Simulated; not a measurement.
# FeO (Wuestite): parallel and opposed starts

A self-consistent run ends on one state, which hangs on the start. Several orders of FeO (Wuestite) are therefore started and their energies compared.

Calculated with an electronic-structure code; PBEsol with U = 4.5 eV on Fe d; plane-wave spin-polarised DFT, collinear, PAW, self-consistent single point; PAW set soft_1.

The database entry behind the starting cell differs from later determinations by our own check (inexact against later determinations), so it need not match the best structure at ambient conditions.

## (1) The starting structure

Symmetry: Fm-3m, No. 225, cubic system. The conventional cell has a = 4.311 Å, b = 4.311 Å, c = 4.311 Å, α = 90.00°, β = 90.00°, γ = 90.00°. Nearest to Fe lie 6 O at 2.16 Å. Nearest to O lie 6 Fe at 2.16 Å. Farther neighbours and most contacts between anions are not listed.

## (2) Order 1, typed as ferro +

The first start has every moment pointing the same way.

Contents of input.yaml:

```yaml
crystal:
  lattice:
    - [0.0, 2.1554, 2.1554]
    - [2.1554, 0.0, 2.1554]
    - [2.1554, 2.1554, 0.0]
  atoms:
    - { symbol: Fe, position: [0.0, 0.0, 0.0], spin: 4.0 }
    - { symbol: O, position: [0.5, 0.5, 0.5] }
magnetization:
  spin_polarized: true
kpoints:
  mp_grid: { grid: [12, 12, 12] }
hamiltonian:
  xc: pbesol
  hubbard: { sites: [{ species: Fe, l: d, u_eff: 4.5 }] }
  pseudopotentials: { kind: paw, paw: { folder: soft_1 }, xc_functional: pbe }
scf:
  occupations: { method: fermi_dirac, width: 0.05 }
checkpoint:
  write: ground.run
  compress: false
  write_wavefunctions: false
  write_every: 100000
```

Command:

```console
> dft run input.yaml --threads 4 --pin off --max-ram 8192MiB --backend cpu --events-out ev --progress --plain --runs-dir out
```

Numbers of over 12 decimals in the logs are rounded to 6 here.

Output:

```text
Fe: projections on atomic orbitals take those of the free atom [Ne] 3s2 3p6 3d6 4s2, of charge +0.00 (hamiltonian.pseudopotentials.projection_atoms); the dataset's partial waves leave at most 1.1e-6 of an orbital's norm unspanned inside its sphere
O: projections on atomic orbitals take those of the free atom [He] 2s2 2p4, of charge +0.00 (hamiltonian.pseudopotentials.projection_atoms); the dataset's partial waves leave at most 1.9e-8 of an orbital's norm unspanned inside its sphere
Engine: dft, aarch64-unknown-linux-gnu
Pseudopotentials: kind: paw
Pseudopotential: Fe, paw, valence charge 16, recommended cutoff 420 eV (normal), soft_1/Fe.paw
Pseudopotential: O, paw, valence charge 6, recommended cutoff 420 eV (normal), soft_1/O.paw
Functional definition: PBEsol
  exchange = pbesol_x
  correlation = pbesol_c
Crystal: 2 atoms, lattice volume = 20.027 Å³
Basis set: ecut = 420 eV, 387 PW (Γ)
Bands: 17, of which v1, the nominal top of the filled ones, is band 11 counted from 1 (10 counted from 0)
Symmetry: 48 space group operations
Space group: Fm-3m (ITA 225), of the structure as read, at distance tolerance 2.7e-5 Å
Magnetic group: BNS 225.116 (UNI 1618), of the structure as read, at distance tolerance 2.7e-5 Å
k-points: 72 of 1728
Non-local potential: Fe, projectors of the file, l = 0: 3, l = 1: 2, l = 2: 3, l = 3: 1
Non-local potential: O, projectors of the file, l = 0: 2, l = 1: 2, l = 2: 1
PAW form: soft (Blöchl's): semilocal exchange-correlation on the pseudo side does not see the compensation charge
PAW frozen core: Fe, regenerated for the run's functional, and the local potential with it (the file was generated under x = pbe(κ = 0.804, μ = 0.219515), c = pbe(β = 0.066725))
PAW frozen core: O, regenerated for the run's functional, and the local potential with it (the file was generated under x = pbe(κ = 0.804, μ = 0.219515), c = pbe(β = 0.066725))
PAW one-centre angular grid: Fe, 590 points (default); XC on 64 Gauss nodes
PAW one-centre angular grid: O, 110 points (default); XC on 64 Gauss nodes
Initial density: superposition of atomic densities (chi_scale 0.1, normalization cell, long waves kept (reshape's long-wave potential 0.00 eV rms))
Starting moments: Σ|m| = 4 μB on 1 of 2 sites
Initial wavefunctions: pseudopotential atomic-orbital guess
Functional: x = pbesol(κ = 0.804, μ = 0.123457), c = pbesol(β = 0.046)
SCF iter   1: F=—  HF=-5007.020901 eV  |F-HF|=—  |Δ(HF+E_count)|=         —  Δρ=1.09e-1 (↑5.66e-2 ↓1.09e-1)  dr2=4.14e0  dr2_m=2.37e-1  M=4.000 μB ∫|m|=4.000 μB  β_m=0.30  ethr=3.10e-3  ⟨swp⟩=4.5  Hψ=10211  notcnv=0
preconditioner: auto → none  [metal: Δε(μ)=0.016 eV  Ē_g=14.379 eV  σ=0.050 eV  W_gap=0.08  n_scr=8 (ndim 8)  ℏωp=31.0 eV  f_vac=0.000  D(μ)=1.96/eV (n_scr^D=26)  sad-step TF]
SCF iter   2: F=—  HF=-5006.445282 eV  |F-HF|=—  |Δ(HF+E_count)|=   5.76e-1  Δρ=3.20e-2 (↑3.09e-2 ↓3.20e-2)  dr2=3.71e-1  dr2_m=7.00e-2  M=4.001 μB ∫|m|=4.001 μB  β_m=1.00  ethr=3.10e-3  ⟨swp⟩=2.9  Hψ=5704  notcnv=0  defer=60
SCF iter   3: F=—  HF=-5006.578887 eV  |F-HF|=—  |Δ(HF+E_count)|=   1.34e-1  Δρ=1.57e-2 (↑1.57e-2 ↓1.02e-2)  dr2=4.64e-2  dr2_m=6.75e-3  M=4.010 μB ∫|m|=4.018 μB  β_m=1.00  ethr=1.68e-3  ⟨swp⟩=2.0  Hψ=4226  notcnv=0  defer=62
SCF iter   4: F=—  HF=-5006.645952 eV  |F-HF|=—  |Δ(HF+E_count)|=   6.71e-2  Δρ=5.05e-3 (↑4.98e-3 ↓5.05e-3)  dr2=4.20e-3  dr2_m=5.46e-4  M=4.012 μB ∫|m|=4.024 μB  β_m=1.00  ethr=2.11e-4  ⟨swp⟩=2.5  Hψ=4168  notcnv=0  defer=60
SCF iter   5: F=—  HF=-5006.689904 eV  |F-HF|=—  |Δ(HF+E_count)|=   4.40e-2  Δρ=1.45e-3 (↑8.23e-4 ↓1.45e-3)  dr2=7.79e-4  dr2_m=3.75e-5  M=4.010 μB ∫|m|=4.024 μB  β_m=0.30  ethr=1.91e-5  ⟨swp⟩=2.2  Hψ=4736  notcnv=0  defer=60
Mixer restart at iter 5: flushing history
spin-set hold released at iteration 5 (site moments contracting): the magnetisation degrees of freedom join the quasi-Newton model from the next iteration; the mixer history was flushed
SCF iter   6: F=—  HF=-5006.708375 eV  |F-HF|=—  |Δ(HF+E_count)|=   1.85e-2  Δρ=1.01e-3 (↑6.78e-4 ↓1.01e-3)  dr2=3.14e-4  dr2_m=1.96e-5  M=4.008 μB ∫|m|=4.022 μB  β_m=0.65  ethr=3.54e-6  ⟨swp⟩=1.7  Hψ=2886  notcnv=0  defer=60
SCF iter   7: F=—  HF=-5006.728567 eV  |F-HF|=—  |Δ(HF+E_count)|=   2.02e-2  Δρ=1.14e-3 (↑8.42e-4 ↓1.14e-3)  dr2=6.02e-4  dr2_m=1.16e-5  M=4.003 μB ∫|m|=4.019 μB  β_m=0.54  ethr=1.43e-6  ⟨swp⟩=2.0  Hψ=4446  notcnv=0  defer=60
SCF iter   8: F=—  HF=-5006.728460 eV  |F-HF|=—  |Δ(HF+E_count)|=   1.08e-4  Δρ=4.55e-4 (↑2.36e-4 ↓4.55e-4)  dr2=5.78e-5  dr2_m=6.80e-6  M=4.003 μB ∫|m|=4.018 μB  β_m=0.58  ethr=1.43e-6  ⟨swp⟩=2.3  Hψ=3930  notcnv=0  defer=60
SCF iter   9: F=—  HF=-5006.728469 eV  |F-HF|=—  |Δ(HF+E_count)|=   9.42e-6  Δρ=1.21e-4 (↑1.12e-4 ↓1.21e-4)  dr2=2.10e-6  dr2_m=1.24e-6  M=4.003 μB ∫|m|=4.018 μB  β_m=0.68  ethr=2.63e-7  ⟨swp⟩=2.0  Hψ=3014  notcnv=0  defer=60
[...]
SCF 1 converged in 11 iterations: F = -5006.728473 eV  dr2 = 8.47e-9
  greatest PAW one-centre occupation: 1.003 electrons in one spin orbital (limit 2), on the Fe atom at site 0 (counted from 0), in its partial waves of l = 1
Symmetry: 12 space group operations
k-points: 189 of 1728
Initial density: read from a saved state, or passed on in memory by an earlier SCF of this step, an earlier step, the calling program or the single point that the run made first
Starting moments: Σ|m| = 4 μB on 1 of 2 sites; this step starts from the density that it was given
[...]
preconditioner: auto → none  [insulator: Δε(μ)=1.181 eV  Ē_g=14.852 eV  σ=0.050 eV  W_gap=1.00  n_scr=8 (ndim 8)  ℏωp=31.0 eV  f_vac=0.000  D(μ)=0.00/eV (n_scr^D=0)  ε∞_Penn≈5.4]
[...]
SCF 2 converged in 6 iterations: F = -5007.486209 eV  dr2 = 6.99e-9
Symmetry: 8 space group operations
k-points: 280 of 1728
[...]
preconditioner: auto → none  [insulator: Δε(μ)=1.036 eV  Ē_g=14.848 eV  σ=0.050 eV  W_gap=1.00  n_scr=8 (ndim 8)  ℏωp=31.0 eV  f_vac=0.000  D(μ)=0.00/eV (n_scr^D=0)  ε∞_Penn≈5.4]
[...]
SCF iter   4: F=—  HF=-5007.473743 eV  |F-HF|=—  |Δ(HF+E_count)|=   1.01e-4  Δρ=7.66e-5 (↑7.66e-5 ↓7.12e-5)  dr2=1.26e-6  dr2_m=4.63e-7  M=4.000 μB ∫|m|=4.000 μB  ethr=6.25e-7  ⟨swp⟩=1.0  Hψ=23014  notcnv=0
SCF iter   5: F=-5007.473742 eV  HF=-5007.473742 eV  |F-HF|=9.59e-9  |Δ(HF+E_count)|=   3.54e-7  Δρ=9.08e-6 (↑9.08e-6 ↓7.05e-6)  dr2=1.07e-8  dr2_m=6.79e-9  M=4.000 μB ∫|m|=4.000 μB  ethr=4.55e-10  ⟨swp⟩=1.6  Hψ=26639  notcnv=0
SCF iter   6: F=-5007.473742 eV  HF=-5007.473742 eV  |F-HF|=9.52e-9  |Δ(HF+E_count)|=  5.28e-11  Δρ=9.07e-6 (↑9.07e-6 ↓7.04e-6)  dr2=1.06e-8  dr2_m=6.80e-9  M=4.000 μB ∫|m|=4.000 μB  ethr=4.85e-11  ⟨swp⟩=1.0  Hψ=31179  notcnv=0
SCF 3 converged in 6 iterations: F = -5007.473742 eV  dr2 = 1.06e-8
iter 1 solved again at ethr=5.26e-9 eV; its pass at ethr=3.10e-3 eV (dr2=1.16e-6 eV) is discarded
SCF iter   1: F=—  HF=-5007.486209 eV  |F-HF|=—  |Δ(HF+E_count)|=         —  Δρ=8.95e-6 (↑8.95e-6 ↓6.50e-6)  dr2=7.02e-9  dr2_m=7.50e-9  M=4.000 μB ∫|m|=4.005 μB  β_m=0.30  ethr=5.26e-9  ⟨swp⟩=3.0  Hψ=46487  notcnv=0
preconditioner: auto → none  [insulator: Δε(μ)=0.936 eV  Ē_g=14.815 eV  σ=0.050 eV  W_gap=1.00  n_scr=8 (ndim 8)  ℏωp=31.0 eV  f_vac=0.000  D(μ)=0.00/eV (n_scr^D=0)  ε∞_Penn≈5.4]
SCF iter   2: F=-5007.486209 eV  HF=-5007.486209 eV  |F-HF|=1.30e-9  |Δ(HF+E_count)|=  5.03e-10  Δρ=5.62e-6 (↑5.30e-6 ↓5.62e-6)  dr2=1.12e-9  dr2_m=4.83e-9  M=4.000 μB ∫|m|=4.005 μB  ethr=3.19e-11  ⟨swp⟩=4.2  Hψ=18573  notcnv=0
SCF 4 converged in 2 iterations: F = -5007.486209 eV  dr2 = 1.12e-9
Symmetry: 4 space group operations
k-points: 476 of 1728
Initial wavefunctions: those read from a saved state, or passed on in memory by an earlier step or the calling program
iter 1 solved again at ethr=5.07e-12 eV; its pass at ethr=4.55e-6 eV (dr2=1.12e-9 eV) is discarded
SCF iter   1: F=—  HF=-5007.486209 eV  |F-HF|=—  |Δ(HF+E_count)|=         —  Δρ=5.62e-6 (↑5.31e-6 ↓5.62e-6)  dr2=1.12e-9  dr2_m=4.83e-9  M=4.000 μB ∫|m|=4.005 μB  ethr=5.07e-12  ⟨swp⟩=1.0  Hψ=94039  notcnv=0
SCF iter   2: F=—  HF=-5007.486209 eV  |F-HF|=—  |Δ(HF+E_count)|=   1.46e-7  Δρ=3.02e-5 (↑3.02e-5 ↓2.87e-5)  dr2=4.17e-7  dr2_m=9.17e-9  M=4.000 μB ∫|m|=4.005 μB  ethr=4.55e-6  ⟨swp⟩=1.0  Hψ=66957  notcnv=0
SCF iter   3: F=-5007.486209 eV  HF=-5007.486209 eV  |F-HF|=8.58e-9  |Δ(HF+E_count)|=   1.43e-7  Δρ=5.48e-6 (↑5.48e-6 ↓3.19e-6)  dr2=6.33e-9  dr2_m=4.49e-10  M=4.000 μB ∫|m|=4.005 μB  ethr=4.55e-10  ⟨swp⟩=1.1  Hψ=39790  notcnv=0
an SCF along what the orbitals of the run's state read of its open shells (or to have them read: on a GPU, or by another smearing), with 44 of the crystal's symmetry operations given up (476 k-points in place of 72), reached no lower state that the run goes on to. This is no proof of a minimum
SCF converged after 2 iterations
Magnetization: 4.0000 μB (13.0000 up, 9.0000 down)
Absolute magnetization: 4.0045 μB (∫|ρ↑−ρ↓|, with the PAW one-centre terms)
Spin contamination: 0.0055 ħ² per cell (⟨S²⟩ above its minimum at these occupations)
Per-site moments (μB) at R_I (Å): [(3.482145, 0.889103), (0.199928, 0.889103)]
Free energy (F): -5007.486209 eV
Harris-Foulkes:  -5007.486209 eV  (|F-HF|=1.30e-9)
Internal energy: -5007.486209 eV  (E = F + TS)
E sigma→0 (E₀):  -5007.486209 eV
Entropy (-TS):   -0.000000 eV (-0.000 meV/atom)
Fermi energy:    13.964752 eV
--- Per-component energies (eV) ---
  E_band       = -280.860538
  E_kinetic    = 489.856412
  E_local      = -2643.933529  (includes V_loc(G=0)·N_el)
  E_nonlocal   = 353.919859
  E_hartree    = 1065.390427
  E_xc         = -177.254485
  E_vxc        = -228.056301  (∫ρ·V_xc dr)
  E_hubbard    = 0.723711  (on-site DFT+U / exact-exchange correction)
  E_vhub       = -12.640629  (the Hubbard potential's part of the band-sum identity)
  E_paw        = -1510.946440  (= ΣΔE_a)
  E_vpaw       = -370.786589  (= ΣTr[D̂ρ^β])
  E_aug_tail   = -0.000041  (compensation charges beyond the density's cutoff)
  E_ewald      = -2585.456612
  E_core_change = 0.214490  (= ΣΔE_core)
  E_smearing   = -0.000000  (= −TS)
  E_closure    = 0.000000  (closes the sum)
  Σ components = -5007.486209   (vs F -5007.486209, Δ=0.00e0)
--- Band table (eV; the first three rows and the last of 378) ---
  k-point 0 ↑: bands = [... 7 lower, 8.5072, 8.5072, 9.2210, 10.8764, 10.8971, 10.8971, 14.3637, 29.2442, ... 2 higher]
  k-point 1 ↑: bands = [... 7 lower, 8.2695, 8.3184, 9.2196, 10.5127, 11.1529, 11.1670, 14.9026, 28.1345, ... 2 higher]
  k-point 2 ↑: bands = [... 7 lower, 7.8088, 7.8376, 9.2757, 9.9950, 11.7386, 11.7515, 15.9945, 26.3409, ... 2 higher]
  k-point 188 ↓: bands = [... 7 lower, 9.7519, 13.2374, 16.9553, 16.9553, 18.6390, 18.6390, 19.0040, 23.9464, ... 2 higher]
Occupation matrices written to <dir>
```

The job ended after 39 s (4 threads of Arm Neoverse V1, shared host; peak memory 1.1 GiB).

In the SCF lines HF is the Harris–Foulkes energy and dr2 the Hartree energy of the density residual, in eV; the loop may stop once dr2 is under the threshold and the program's other checks hold. Hψ counts applications of the Hamiltonian.

Site moment by atom:

```tsv
atom	site moment (μB)
Fe1	3.48
O2	0.20
```

The run ends ferromagnetic, with moments up to 3.48 μB.

## (3) Run 2 (antiferro q=(0,1/2,1/2) +−)

Wavevectors q are in fractions of the reciprocal vectors of the first cell as typed.

Opposed moments come next; the k mesh has the same density, so that energies compare.

To compare like with like, the orbital state of the lowest run so far is carried over.

This order needs a doubled cell of 4 atoms.

Contents of input.yaml:

```yaml
crystal:
  lattice:
    - [0.0, 2.1554, 2.1554]
    - [4.3108, 0.0, 4.3108]
    - [4.3108, 2.1554, 2.1554]
  atoms:
    - { symbol: Fe, position: [0.0, 0.0, 0.0], spin: 4.0 }
    - { symbol: Fe, position: [0.0, 0.5, 0.0], spin: -4.0 }
    - { symbol: O, position: [0.5, 0.0, 0.5] }
    - { symbol: O, position: [0.5, 0.5, 0.5] }
magnetization:
  spin_polarized: true
kpoints:
  mp_grid: { grid: [12, 6, 12] }
hamiltonian:
  xc: pbesol
  hubbard:
    occupation_matrices:
      a0_more:
        matrix:
          - [0.9957, 0.0, 0.0, 0.0, 0.0001]
          - [0.0, 0.9978, -0.0002, 0.0001, 0.0002]
          - [0.0, -0.0002, 0.9978, -0.0001, 0.0002]
          - [0.0, 0.0001, -0.0001, 0.9957, 0.0]
          - [0.0001, 0.0002, 0.0002, 0.0, 0.9978]
      a0_less:
        matrix:
          - [0.1075, 0.0026, 0.0026, 0.0, 0.0051]
          - [0.0026, 0.353, 0.3076, 0.0044, -0.3076]
          - [0.0026, 0.3076, 0.353, -0.0044, -0.3076]
          - [0.0, 0.0044, -0.0044, 0.1075, 0.0]
          - [0.0051, -0.3076, -0.3076, 0.0, 0.353]
    sites:
      - { site: 0, l: d, u_eff: 4.5, starting_ns: [{ spin: up, occupation_matrix: a0_more }, { spin: down, occupation_matrix: a0_less }] }
      - { site: 1, l: d, u_eff: 4.5, starting_ns: [{ spin: up, occupation_matrix: a0_less }, { spin: down, occupation_matrix: a0_more }] }
  pseudopotentials: { kind: paw, paw: { folder: soft_1 }, xc_functional: pbe }
scf:
  occupations: { method: fermi_dirac, width: 0.05 }
  lower_state_search: "off"
checkpoint:
  write: ground.run
  compress: false
  write_wavefunctions: false
  write_every: 100000
```

Output:

```text
Warning: crystal.symmetry: narrowed to the stabiliser of the occupation matrices — unitary ops 16 → 2, anti-unitary 16 → 2; lowered by the specified shells (site 0, l: d), (site 1, l: d); largest admitted image defect 4.4e-16, smallest excluded 8.9e-5 — at a rounding scale rather than a splitting's, so precision (not physics) most likely lowered the group: (i) a fixed point transcribed at too few decimals — re-emit the block at full precision (to 7 decimals or more, rounded to nearest) from a symmetrised source (a converged report's `n_mat` / `n_mat_spinor`) (of a frozen-density pass: in the run whose state it reads); [rest of the remark cut]
basis.fft_grid_basis auto: the FFT boxes are laid along the combinations [[1, 0, 0], [0, 1, -1], [-1, 0, 1]] of the cell's own vectors, 3.048, 3.048 and 4.311 Å long. The dense box has 24×24×30 points. Along the cell's own vectors, as sized, it would have 24×45×36, 2.25 times as many. basis.fft_grid_basis: typed keeps the cell's own vectors: state it where this run's energies or levels are differenced outside the engine with another run's, or held beside a run that keeps those vectors.
[...]
Crystal: 4 atoms, lattice volume = 40.054 Å³
Basis set: ecut = 420 eV, 775 PW (Γ), FFT grids on a1, a2−a3, −a1+a3
Bands: 32, of which v1, the nominal top of the filled ones, is band 22 counted from 1 (21 counted from 0)
Symmetry: 2 space group operations
k-points: 436 of 864
[...]
Starting moments: Σ|m| = 8 μB on 2 of 4 sites
[...]
SCF iter   1: F=—  HF=-10016.005298 eV  |F-HF|=—  |Δ(HF+E_count)|=         —  Δρ=1.01e-1 (↑1.01e-1 ↓1.01e-1)  dr2=8.68e0  dr2_m=8.34e-1  M=0.000 μB ∫|m|=7.378 μB  β_m=0.30  ethr=3.10e-3  ⟨swp⟩=5.2  Hψ=49833  notcnv=0  defer=126
[...]
SCF iter  30: F=-10014.945305 eV  HF=-10014.945305 eV  |F-HF|=1.54e-8  |Δ(HF+E_count)|=   1.37e-6  Δρ=4.71e-6 (↑4.71e-6 ↓4.71e-6)  dr2=6.41e-9  dr2_m=3.82e-9  M=0.000 μB ∫|m|=7.657 μB  ethr=2.27e-10  ⟨swp⟩=1.3  Hψ=37584  notcnv=0
SCF 1 converged in 30 iterations: F = -10014.945305 eV  dr2 = 6.41e-9
[...]
SCF converged after 30 iterations
Magnetization: 0.0000 μB (22.0000 up, 22.0000 down)
Absolute magnetization: 7.6569 μB (∫|ρ↑−ρ↓|, with the PAW one-centre terms)
[...]
Per-site moments (μB) at R_I (Å): [(3.459569, 0.889103), (-3.459569, 0.889103), (-0.051319, 0.889103), (0.051319, 0.889103)]
Free energy (F): -10014.945305 eV
[...]
Internal energy: -10014.945305 eV  (E = F + TS)
E sigma→0 (E₀):  -10014.945305 eV
Entropy (-TS):   -0.000000 eV (-0.000 meV/atom)
Fermi energy:    14.221376 eV
[...]
--- Specified on-site occupations, and those of the state reported ---
  electrons in the specified blocks: 12.5176 specified, 12.5181 found
  site 1 (l=d) ↑: largest change of an orbital's occupation 0.2872; electrons 1.2740 specified, 1.2788 found; spectral distance 0.0185
  site 0 (l=d) ↓: largest change of an orbital's occupation 0.2872; electrons 1.2740 specified, 1.2788 found; spectral distance 0.0185
[...]
Occupation matrices written to <dir>
```

Run time: 24 s. Hardware: 4 threads; peak memory 0.99 GiB.

Site moment by atom:

```tsv
atom	site moment (μB)
Fe1	3.46
Fe2	-3.46
O3	-0.05
O4	0.05
```

The run ends antiferromagnetic, with moments up to 3.46 μB, 6.78 meV an atom above the first run in free energy.

## (4) Run 3 (antiferro q=(0,0,1/2) +−)

The density is converged from the given moments; the state reached depends on that start.

The shells start from the occupation matrices of the lowest run so far, in the hope that the orders share one orbital state.

This order needs a doubled cell of 4 atoms.

This run holds the same structure in another cell (b 6.096 → 3.048 Å, c 5.280 → 6.096 Å, α 30.0 → 60.0°, β 54.7 → 60.0°).

Changes to input.yaml since step 3:

```diff
@@ -3,9 +3,9 @@
     - [0.0, 2.1554, 2.1554]
-    - [4.3108, 0.0, 4.3108]
-    - [4.3108, 2.1554, 2.1554]
+    - [2.1554, 0.0, 2.1554]
+    - [4.3108, 4.3108, 0.0]
   atoms:
     - { symbol: Fe, position: [0.0, 0.0, 0.0], spin: 4.0 }
-    - { symbol: Fe, position: [0.0, 0.5, 0.0], spin: -4.0 }
-    - { symbol: O, position: [0.5, 0.0, 0.5] }
-    - { symbol: O, position: [0.5, 0.5, 0.5] }
+    - { symbol: Fe, position: [0.0, 0.0, 0.5], spin: -4.0 }
+    - { symbol: O, position: [0.5, 0.5, 0.25] }
+    - { symbol: O, position: [0.5, 0.5, 0.75] }
 magnetization:
@@ -13,3 +13,3 @@
 kpoints:
-  mp_grid: { grid: [12, 6, 12] }
+  mp_grid: { grid: [12, 12, 6] }
 hamiltonian:
```

Output:

```text
[...]
Crystal: 4 atoms, lattice volume = 40.054 Å³
Basis set: ecut = 420 eV, 779 PW (Γ)
Bands: 32, of which v1, the nominal top of the filled ones, is band 22 counted from 1 (21 counted from 0)
Symmetry: 4 space group operations
k-points: 242 of 864
[...]
Starting moments: Σ|m| = 8 μB on 2 of 4 sites
[...]
k-point 1 ↑: bands = [... 18 lower, 10.7581, 11.8733, 11.9133, 12.5771, 15.3246, 16.4245, 16.4708, 17.3430, ... 6 higher]
  k-point 2 ↑: bands = [... 18 lower, 10.5632, 12.2609, 12.2610, 12.4880, 16.2770, 16.4497, 16.4990, 17.2306, ... 6 higher]
  k-point 241 ↓: bands = [... 18 lower, 10.9060, 11.7638, 12.0322, 13.0114, 15.7546, 17.1070, 17.4453, 17.7825, ... 6 higher]
Occupation matrices written to <dir>
[key lines of the parts left out:]
SCF converged after 57 iterations
Magnetization: -0.0000 μB (22.0000 up, 22.0000 down)
Free energy (F): -10015.071891 eV
Fermi energy:    14.016198 eV
```

Wall time 2.6 min (4 threads); peak memory 1.9 GiB; 10 min of CPU time.

Site moment by atom:

```tsv
atom	site moment (μB)
Fe1	3.42
Fe2	-3.42
O3	0.00
O4	0.00
```

The program warns that the typed orbital occupations were not kept in this run.

The run ends antiferromagnetic, with moments up to 3.42 μB, 24.9 meV an atom below the first run in free energy.

[end of part 1 of 2]

[Logs and program files are shortened in this print: banners, set-up blocks, solver, clock and traceback lines can be left out without a mark of their own.]

[Logs are printed without paths, hosts, clocks, repeated set-up lines and the standing remarks that a program may print on its own settings, such as how far it seeks lower states.]

[Hosts, paths, dates, database ids (printed as entryN), source tags and the programs' standing remarks are cut or masked in the printed files.]

[Where a cell is said to come from a database of computed structures, the database is the Materials Project.]
